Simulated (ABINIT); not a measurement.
YOF (P4/nmm), treated twice.

The structure is tetragonal, space group P4/nmm (No. 129). Conventional cell: a = 3.832 Å, b = 3.832 Å, c = 5.447 Å, α = 90.00°, β = 90.00°, γ = 90.00°. Y has 4 O at 2.24 Å and 4 F at 2.48 Å nearest. Nearest to O lie 4 Y at 2.24 Å. F has 4 Y at 2.48 Å nearest. Farther neighbours and most contacts between anions are not listed.

```xyz
6
Lattice="3.8323 0.0000 0.0000 0.0000 3.8323 0.0000 0.0000 0.0000 5.4467" Properties=species:S:1:pos:R:3 pbc="T T T"
Y     1.9161    0.0000    3.8752
Y     0.0000    1.9161    1.5715
O     0.0000    0.0000    2.7233
O     1.9161    1.9161    2.7233
F     1.9161    1.9161    0.0000
F     0.0000    0.0000    0.0000
```

The cell and positions are those that the Materials Project relaxed with its own functionals (PBE, PBE+U or r2SCAN), kept fixed.

The first (ABINIT, G0W0 on LDA, norm-conserving files, 4×4×2 mesh, 98 bands, screening to 130.6 eV, Godby-Needs plasmon pole) moved the gap on the mesh from 4.82 eV to 6.64 eV.

What gap does the second give (ABINIT, evGW0 on LDA, norm-conserving files, 4×4×2 mesh, 98 bands, screening to 130.6 eV, Godby-Needs plasmon pole, carried to self-consistency)?

6.88 eV, that is +0.24 eV from the first. Updating the levels in G widens the gap a little.

The 4×4×2 mesh is coarse for this cell, which bears on the long-range parts of exchange and screening.

The many-body steps are scalar-relativistic: spin-orbit coupling is not in them.

Wall times in the study that this comes from, which may hold more runs than are used here (ABINIT, LDA, YOF, 6 atoms, cutoff 36 Ha), all on 4 MPI ranks of Arm Neoverse V2, shared host:

| run | k-mesh | bands | screening cutoff | frequencies | runs | wall time |
| --- | --- | --- | --- | --- | --- | --- |
| SCF | 6×6×4 | – | – | – | 1 | 55 s |
| states at fixed density | 4×4×2 | 106 | – | – | 1 | 44 s |
| screening | 4×4×2 | 98 | 4.8 Ha | plasmon pole | 1 | 76 s |
| G0W0 self-energy | 4×4×2 | 98 | 4.8 Ha | plasmon pole | 1 | 13 s |
| evGW0 self-energy, one cycle | 4×4×2 | 98 | 4.8 Ha | plasmon pole | 3 | 5 min each |

Each time is that of one step. Some steps read the files of earlier runs, which need not all be listed here.

[Paths, hosts, dates, memory and timing lines, banners, echoed tables and standing remarks are left out of the program output.]

[Logs are printed without paths, hosts, clocks, repeated set-up lines and the standing remarks that a program may print on its own settings, such as how far it seeks lower states.]

[Runs of the session that timed out or met a known fault of the program may be left out.]

[Hosts, paths, dates, database ids (printed as entryN), source tags and the programs' standing remarks are cut or masked in the printed files.]

[G0W0 gaps are taken among the corrected bands and points alone; a level outside them can change the order at an edge.]

[Where the unnamed code stands beside ABINIT at settings called matched, ABINIT's density can come from a denser mesh and the files from another edition; pairs whose starting gaps differed by over 0.03 eV were left out, so agreement reads better than it is.]
